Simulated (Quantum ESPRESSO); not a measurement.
# BAs under biaxial strain, [111] free, part 2 of 3

How do the gap, the valleys and the masses of BAs change in a film strained to its substrate, grown along [111]? The cell was relaxed beforehand at this level; its volume lies 2.0 % over that of the starting entry.

Quantum ESPRESSO 7.5; DFT PBE, scalar-relativistic, plane waves, PseudoDojo norm-conserving pseudopotentials, table sr-pbe-0.4.1-standard.

So far, gap (eV): step 4 (band edges, strain +0 %) 1.21; step 6 (strain -0.005) 1.19; step 8 (strain 0.005) 1.19.

### Step 9. Cell, strain -1 %

Input file relax.in:

```
&control
   calculation = 'relax'
   prefix = 'x'
   outdir = './tmp'
   pseudo_dir = './pseudo'
   tprnfor = .true.
   tstress = .true.
   forc_conv_thr = 1.5d-04
   etot_conv_thr = 1.0d-06
   nstep = 40
/
&system
   ibrav = 0
   nat = 2
   ntyp = 2
   ecutwfc = 84.0
   occupations = 'smearing'
   smearing = 'gaussian'
   degauss = 0.001
/
&electrons
   conv_thr = 1.0d-10
   mixing_beta = 0.7
   electron_maxstep = 100
/
&ions
/
ATOMIC_SPECIES
 B      10.8100  B.upf
 As     74.9216  As.upf
CELL_PARAMETERS angstrom
     0.019629295    2.399972184    2.399972184
     2.399972184    0.019629295    2.399972184
     2.399972184    2.399972184    0.019629295
ATOMIC_POSITIONS crystal
 B      0.000000000   0.000000000   0.000000000
 As     0.750000000   0.750000000   0.750000000
K_POINTS automatic
 8 8 8 0 0 0
```

On the command line:

```bash
> OMP_NUM_THREADS=1 mpirun -n 4 pw.x -nk 4 -in relax.in > relax.out
```

The program printed:

```text
[banner, memory and clock lines left out]
Program PWSCF v.7.5

     Message from routine setup:
     using ibrav=0 with symmetry is DISCOURAGED, use correct ibrav instead

     G-vector sticks info

     bravais-lattice index     =            0
     lattice parameter (alat)  =       6.4140  a.u.
     unit-cell volume          =     184.2826 (a.u.)^3
     number of atoms/cell      =            2
     number of atomic types    =            2
[...]
bfgs converged in   4 scf cycles and   3 bfgs steps
     (criteria: energy <  1.0E-06 Ry, force <  1.5E-04 Ry/Bohr)

     End of BFGS Geometry Optimization

     Final energy             =    -218.0186797516 Ry

     File ./tmp/x.bfgs deleted, as requested
Begin final coordinates

ATOMIC_POSITIONS (crystal)
B               -0.0003614281       -0.0003614281       -0.0003614281
As               0.7503614281        0.7503614281        0.7503614281
End final coordinates

     XML data file, charge density, pseudopotentials, collected wavefunctions
[key lines of the parts left out:]
!    total energy              =    -218.01867975 Ry
the Fermi energy is    12.4188 ev
convergence has been achieved in   1 iterations
```

The job ended after 23 s (4 MPI ranks of Intel Xeon Platinum 8375C at 2.90GHz (Ice Lake), shared host; peak memory 0.12 GiB).

Hardly anything moved in the relaxation; the energy changed by under 0.2 meV an atom.

With a free strain of +0.22 %, built into this cell, the stress on the free axis is gone.

### Step 10. Band edges, strain -1 %

Input file bands.in:

```
&control
  verbosity = 'high'
   calculation = 'bands'
   prefix = 'x'
   outdir = './tmp'
   pseudo_dir = './pseudo'
/
&system
  nbnd = 17
   ibrav = 0
   nat = 2
   ntyp = 2
   ecutwfc = 84.0
   occupations = 'smearing'
   smearing = 'gaussian'
   degauss = 0.001
/
&electrons
  diago_full_acc = .true.
  diago_thr_init = 1.0d-9
   conv_thr = 1.0d-10
   mixing_beta = 0.7
   electron_maxstep = 100
/
ATOMIC_SPECIES
 B      10.8100  B.upf
 As     74.9216  As.upf
CELL_PARAMETERS angstrom
     0.019629295    2.399972184    2.399972184
     2.399972184    0.019629295    2.399972184
     2.399972184    2.399972184    0.019629295
ATOMIC_POSITIONS crystal
 B     -0.000361428  -0.000361428  -0.000361428
 As     0.750361428   0.750361428   0.750361428
K_POINTS crystal
 159
   0.000831088 -0.400120441 -0.400120441 1
   0.000956052 -0.384841744 -0.384841744 1
   0.016109785 -0.399995477 -0.384841744 1
   0.016109785 -0.384841744 -0.399995477 1
   0.011723121 -0.389228408 -0.378513100 1
  -0.009884220 -0.389405133 -0.400120441 1
   0.011723121 -0.378513100 -0.389228408 1
  -0.009884220 -0.400120441 -0.389405133 1
      [... 151 more points cut here ...]
```

On the command line:

```bash
> OMP_NUM_THREADS=1 mpirun -n 4 pw.x -nk 4 -in bands.in > bands.out
```

The program printed:

```text
[banner, memory and clock lines left out]
Program PWSCF v.7.5

     Atomic positions and unit cell read from directory:
     ./tmp/x.save/

     Message from routine setup:
     using ibrav=0 with symmetry is DISCOURAGED, use correct ibrav instead

     G-vector sticks info

     bravais-lattice index     =            0
     lattice parameter (alat)  =       6.4140  a.u.
     unit-cell volume          =     184.2826 (a.u.)^3
     number of atoms/cell      =            2
     number of atomic types    =            2
     number of electrons       =        18.00
[...]
k =-0.5472 0.0029 0.0029 (  2392 PWs)   bands (ev):

   -24.6018 -24.5842 -24.5836 -24.5829 -24.5729  -1.0313   4.2918   7.4818
[...]
30.7854

          k =-0.5688 0.0245 0.0029 (  2394 PWs)   bands (ev):

[...]
30.4785

          k =-0.5688 0.0029 0.0245 (  2394 PWs)   bands (ev):

[...]
30.4785

     [... levels at further points cut ...]
          k = 0.0701 0.0202-0.0248 (  2401 PWs)   bands (ev):

   -24.5978 -24.5968 -24.5966 -24.5783 -24.5780  -4.0041  10.8156  11.0179
    11.1891  14.4751  14.8594  14.9447  16.3326  21.1807  23.4237  24.2958
    25.7815

     XML data file, pseudopotentials, collected wavefunctions
```

Run time: 16 s. Hardware: 4 MPI ranks; peak memory 0.12 GiB.

Principal masses from central differences at 0.008 and 0.03 1/Å; none where several bands meet, where no mass tensor could be fitted or where the gap at the point is too small for a parabola; 0.04 and 0.08 1/Å away from Γ, extrapolated to zero step, since the plane-wave count jumps with k; further search points (duplicates, points on the flank of a listed extremum, points without a mass tensor) are left out. Band extrema:

```
      band          point       k1       k2       k3  valleys in the zone  degeneracy  E - E_VBM (eV)  direct gap there (eV)  m1 (m_e)  m2 (m_e)  m3 (m_e)  DOS mass of one valley (m_e)  conductivity mass (m_e)  non-parabolicity (1/eV)
conduction  (0,-0.4,-0.4)  8.00e-4  -0.4001  -0.4001                    6           1           1.158                  4.971     0.195     0.241      1.13                         0.376                    0.295                        -
   valence              Γ        0        0        0                    1           2               0                  3.111         -         -         -                             -                        -                        -
```

The gap is 1.158 eV, -56 meV against the first member of the series.

### Step 11. Cell, strain +1 %

relax.in: that of step 9 with these lines changed.

```diff
@@ -31,5 +31,5 @@
 CELL_PARAMETERS angstrom
-     0.019629295    2.399972184    2.399972184
-     2.399972184    0.019629295    2.399972184
-     2.399972184    2.399972184    0.019629295
+    -0.019301586    2.409129039    2.409129039
+     2.409129039   -0.019301586    2.409129039
+     2.409129039    2.409129039   -0.019301586
 ATOMIC_POSITIONS crystal
```

On the command line:

```bash
> OMP_NUM_THREADS=1 mpirun -n 4 pw.x -nk 4 -in relax.in > relax.out
```

The program printed:

```text
[banner, memory and clock lines left out]
Program PWSCF v.7.5

     Message from routine setup:
     using ibrav=0 with symmetry is DISCOURAGED, use correct ibrav instead

     G-vector sticks info

     bravais-lattice index     =            0
     lattice parameter (alat)  =       6.4384  a.u.
     unit-cell volume          =     190.9830 (a.u.)^3
     number of atoms/cell      =            2
     number of atomic types    =            2
[...]
bfgs converged in   4 scf cycles and   3 bfgs steps
     (criteria: energy <  1.0E-06 Ry, force <  1.5E-04 Ry/Bohr)

     End of BFGS Geometry Optimization

     Final energy             =    -218.0187162909 Ry

     File ./tmp/x.bfgs deleted, as requested
Begin final coordinates

ATOMIC_POSITIONS (crystal)
B                0.0003251938        0.0003251938        0.0003251938
As               0.7496748062        0.7496748062        0.7496748062
End final coordinates

     XML data file, charge density, pseudopotentials, collected wavefunctions
[key lines of the parts left out:]
!    total energy              =    -218.01871629 Ry
the Fermi energy is    11.6048 ev
convergence has been achieved in   3 iterations
```

It took 21 s on 4 MPI ranks; peak memory 0.12 GiB; 84 s of CPU time.

With a free strain of -0.20 %, built into this cell, the stress on the free axis is gone.

### Step 12. Band edges, strain +1 %

Input file bands.in:

```
&control
  verbosity = 'high'
   calculation = 'bands'
   prefix = 'x'
   outdir = './tmp'
   pseudo_dir = './pseudo'
/
&system
  nbnd = 17
   ibrav = 0
   nat = 2
   ntyp = 2
   ecutwfc = 84.0
   occupations = 'smearing'
   smearing = 'gaussian'
   degauss = 0.001
/
&electrons
  diago_full_acc = .true.
  diago_thr_init = 1.0d-9
   conv_thr = 1.0d-10
   mixing_beta = 0.7
   electron_maxstep = 100
/
ATOMIC_SPECIES
 B      10.8100  B.upf
 As     74.9216  As.upf
CELL_PARAMETERS angstrom
    -0.019301586    2.409129039    2.409129039
     2.409129039   -0.019301586    2.409129039
     2.409129039    2.409129039   -0.019301586
ATOMIC_POSITIONS crystal
 B      0.000325194   0.000325194   0.000325194
 As     0.749674806   0.749674806   0.749674806
K_POINTS crystal
 106
  -0.000596965 -0.399258329 -0.399258329 1
  -0.000719843 -0.383921337 -0.383921337 1
   0.014740027 -0.399381207 -0.383921337 1
   0.014740027 -0.383921337 -0.399381207 1
   0.010161038 -0.388500326 -0.377568547 1
  -0.011528743 -0.388326550 -0.399258329 1
   0.010161038 -0.377568547 -0.388500326 1
  -0.011528743 -0.399258329 -0.388326550 1
      [... 98 more points cut here ...]
```

On the command line:

```bash
> OMP_NUM_THREADS=1 mpirun -n 4 pw.x -nk 4 -in bands.in > bands.out
```

The program printed:

```text
[banner, memory and clock lines left out]
Program PWSCF v.7.5

     Atomic positions and unit cell read from directory:
     ./tmp/x.save/

     Message from routine setup:
     using ibrav=0 with symmetry is DISCOURAGED, use correct ibrav instead

     G-vector sticks info

     bravais-lattice index     =            0
     lattice parameter (alat)  =       6.4384  a.u.
     unit-cell volume          =     190.9830 (a.u.)^3
     number of atoms/cell      =            2
     number of atomic types    =            2
     number of electrons       =        18.00
[...]
k =-0.5403-0.0027-0.0027 (  2471 PWs)   bands (ev):

   -25.1151 -25.0998 -25.0998 -25.0987 -25.0905  -1.4168   3.8718   7.0638
[...]
29.8616

          k =-0.5620 0.0190-0.0027 (  2475 PWs)   bands (ev):

[...]
29.5223

          k =-0.5620-0.0027 0.0190 (  2475 PWs)   bands (ev):

[...]
29.5223

     [... levels at further points cut ...]
          k = 0.0094-0.0094-0.0094 (  2461 PWs)   bands (ev):

   -25.1115 -25.1115 -25.1104 -25.0951 -25.0951  -4.3139  10.6848  10.7101
    10.7869  13.9352  13.9364  14.0868  15.0050  20.1854  23.7011  23.7054
    25.0388

     XML data file, pseudopotentials, collected wavefunctions
```

Wall time 11 s (4 MPI ranks); peak memory 0.12 GiB; 44 s of CPU time.

Principal masses from central differences at 0.008 and 0.03 1/Å; none where several bands meet, where no mass tensor could be fitted or where the gap at the point is too small for a parabola; 0.04 and 0.08 1/Å away from Γ, extrapolated to zero step, since the plane-wave count jumps with k. Band extrema:

```
      band          point        k1       k2       k3  valleys in the zone  degeneracy  E - E_VBM (eV)  direct gap there (eV)  m1 (m_e)  m2 (m_e)  m3 (m_e)  DOS mass of one valley (m_e)  conductivity mass (m_e)  non-parabolicity (1/eV)
conduction  (0,-0.4,-0.4)  -6.00e-4  -0.3993  -0.3993                    6           1           1.174                  4.864     0.199     0.241      1.12                         0.377                    0.298                        -
   valence              Γ         0        0        0                    1           1               0                  3.132     0.111     0.529     0.529                         0.315                    0.235                      5.7
```

The gap is 1.174 eV, -41 meV against the first member of the series.

### Step 13. Cell, strain -1.5 %

relax.in: that of step 11 with these lines changed.

```diff
@@ -31,5 +31,5 @@
 CELL_PARAMETERS angstrom
-    -0.019301586    2.409129039    2.409129039
-     2.409129039   -0.019301586    2.409129039
-     2.409129039    2.409129039   -0.019301586
+     0.029470064    2.397791020    2.397791020
+     2.397791020    0.029470064    2.397791020
+     2.397791020    2.397791020    0.029470064
 ATOMIC_POSITIONS crystal
```

On the command line:

```bash
> OMP_NUM_THREADS=1 mpirun -n 4 pw.x -nk 4 -in relax.in > relax.out
```

The program printed:

```text
[banner, memory and clock lines left out]
Program PWSCF v.7.5

     Message from routine setup:
     using ibrav=0 with symmetry is DISCOURAGED, use correct ibrav instead

     G-vector sticks info

     bravais-lattice index     =            0
     lattice parameter (alat)  =       6.4083  a.u.
     unit-cell volume          =     182.6332 (a.u.)^3
     number of atoms/cell      =            2
     number of atomic types    =            2
[...]
bfgs converged in   4 scf cycles and   3 bfgs steps
     (criteria: energy <  1.0E-06 Ry, force <  1.5E-04 Ry/Bohr)

     End of BFGS Geometry Optimization

     Final energy             =    -218.0180874752 Ry

     File ./tmp/x.bfgs deleted, as requested
Begin final coordinates

ATOMIC_POSITIONS (crystal)
B               -0.0005548168       -0.0005548168       -0.0005548168
As               0.7505548168        0.7505548168        0.7505548168
End final coordinates

     XML data file, charge density, pseudopotentials, collected wavefunctions
[key lines of the parts left out:]
!    total energy              =    -218.01808748 Ry
the Fermi energy is    11.8776 ev
convergence has been achieved in   3 iterations
```

Wall time 19 s (4 MPI ranks); peak memory 0.12 GiB.

With a free strain of +0.34 %, built into this cell, the stress on the free axis is gone.

### Step 14. Band edges, strain -1.5 %

Input file bands.in:

```
&control
  verbosity = 'high'
   calculation = 'bands'
   prefix = 'x'
   outdir = './tmp'
   pseudo_dir = './pseudo'
/
&system
  nbnd = 17
   ibrav = 0
   nat = 2
   ntyp = 2
   ecutwfc = 84.0
   occupations = 'smearing'
   smearing = 'gaussian'
   degauss = 0.001
/
&electrons
  diago_full_acc = .true.
  diago_thr_init = 1.0d-9
   conv_thr = 1.0d-10
   mixing_beta = 0.7
   electron_maxstep = 100
/
ATOMIC_SPECIES
 B      10.8100  B.upf
 As     74.9216  As.upf
CELL_PARAMETERS angstrom
     0.029470064    2.397791020    2.397791020
     2.397791020    0.029470064    2.397791020
     2.397791020    2.397791020    0.029470064
ATOMIC_POSITIONS crystal
 B     -0.000554817  -0.000554817  -0.000554817
 As     0.750554817   0.750554817   0.750554817
K_POINTS crystal
 106
   0.001368828 -0.402176306 -0.402176306 1
   0.001556440 -0.386911494 -0.386911494 1
   0.016633640 -0.401988694 -0.386911494 1
   0.016633640 -0.386911494 -0.401988694 1
   0.012295342 -0.391249792 -0.380588602 1
  -0.009292362 -0.391515116 -0.402176306 1
   0.012295342 -0.380588602 -0.391249792 1
  -0.009292362 -0.402176306 -0.391515116 1
      [... 98 more points cut here ...]
```

On the command line:

```bash
> OMP_NUM_THREADS=1 mpirun -n 4 pw.x -nk 4 -in bands.in > bands.out
```

The program printed:

```text
[banner, memory and clock lines left out]
Program PWSCF v.7.5

     Atomic positions and unit cell read from directory:
     ./tmp/x.save/

     Message from routine setup:
     using ibrav=0 with symmetry is DISCOURAGED, use correct ibrav instead

     G-vector sticks info

     bravais-lattice index     =            0
     lattice parameter (alat)  =       6.4083  a.u.
     unit-cell volume          =     182.6332 (a.u.)^3
     number of atoms/cell      =            2
     number of atomic types    =            2
     number of electrons       =        18.00
[...]
k =-0.5517 0.0045 0.0045 (  2379 PWs)   bands (ev):

   -24.4704 -24.4524 -24.4514 -24.4504 -24.4401  -0.9054   4.3610   7.5496
[...]
30.9841

          k =-0.5733 0.0261 0.0045 (  2373 PWs)   bands (ev):

[...]
30.6810

          k =-0.5733 0.0045 0.0261 (  2373 PWs)   bands (ev):

[...]
30.6810

     [... levels at further points cut ...]
          k = 0.0093-0.0093-0.0093 (  2374 PWs)   bands (ev):

   -24.4668 -24.4652 -24.4652 -24.4457 -24.4457  -4.0025  11.3409  11.4799
    11.5021  14.5344  14.8614  14.8618  16.2937  21.1197  24.6047  24.6116
    25.9340

     XML data file, pseudopotentials, collected wavefunctions
```

Wall time 11 s (4 MPI ranks); peak memory 0.12 GiB; 44 s of CPU time.

Principal masses from central differences at 0.008 and 0.03 1/Å; none where several bands meet, where no mass tensor could be fitted or where the gap at the point is too small for a parabola; 0.04 and 0.08 1/Å away from Γ, extrapolated to zero step, since the plane-wave count jumps with k. Band extrema:

```
      band          point      k1       k2       k3  valleys in the zone  degeneracy  E - E_VBM (eV)  direct gap there (eV)  m1 (m_e)  m2 (m_e)  m3 (m_e)  DOS mass of one valley (m_e)  conductivity mass (m_e)  non-parabolicity (1/eV)
conduction  (0,-0.4,-0.4)  0.0014  -0.4022  -0.4022                    6           1           1.123                  4.967     0.186     0.258      1.17                         0.383                    0.297                        -
   valence              Γ       0        0        0                    1           2               0                  3.019         -         -         -                             -                        -                        -
```

The gap is 1.123 eV, -92 meV against the first member of the series.

### Step 15. Cell, strain +1.5 %

relax.in: that of step 13 with these lines changed.

```diff
@@ -31,5 +31,5 @@
 CELL_PARAMETERS angstrom
-     0.029470064    2.397791020    2.397791020
-     2.397791020    0.029470064    2.397791020
-     2.397791020    2.397791020    0.029470064
+    -0.028952379    2.411500180    2.411500180
+     2.411500180   -0.028952379    2.411500180
+     2.411500180    2.411500180   -0.028952379
 ATOMIC_POSITIONS crystal
```

On the command line:

```bash
> OMP_NUM_THREADS=1 mpirun -n 4 pw.x -nk 4 -in relax.in > relax.out
```

The program printed:

```text
[banner, memory and clock lines left out]
Program PWSCF v.7.5

     Message from routine setup:
     using ibrav=0 with symmetry is DISCOURAGED, use correct ibrav instead

     G-vector sticks info

     bravais-lattice index     =            0
     lattice parameter (alat)  =       6.4449  a.u.
     unit-cell volume          =     192.6814 (a.u.)^3
     number of atoms/cell      =            2
     number of atomic types    =            2
[...]
bfgs converged in   4 scf cycles and   3 bfgs steps
     (criteria: energy <  1.0E-06 Ry, force <  1.5E-04 Ry/Bohr)

     End of BFGS Geometry Optimization

     Final energy             =    -218.0181850021 Ry

     File ./tmp/x.bfgs deleted, as requested
Begin final coordinates

ATOMIC_POSITIONS (crystal)
B                0.0004774996        0.0004774996        0.0004774996
As               0.7495225004        0.7495225004        0.7495225004
End final coordinates

     XML data file, charge density, pseudopotentials, collected wavefunctions
[key lines of the parts left out:]
!    total energy              =    -218.01818500 Ry
the Fermi energy is    11.4088 ev
convergence has been achieved in   3 iterations
```

Elapsed: 21 s, on 4 MPI ranks; peak memory 0.12 GiB.

With a free strain of -0.31 %, built into this cell, the stress on the free axis is gone.

(Continued in part 3 of 3.)

[Launcher and loader lines and one remark on files are left out of these logs.]

[Logs are printed without paths, hosts, clocks, repeated set-up lines and the standing remarks that a program may print on its own settings, such as how far it seeks lower states.]

[Hosts, paths, dates, database ids (printed as entryN), source tags and the programs' standing remarks are cut or masked in the printed files.]
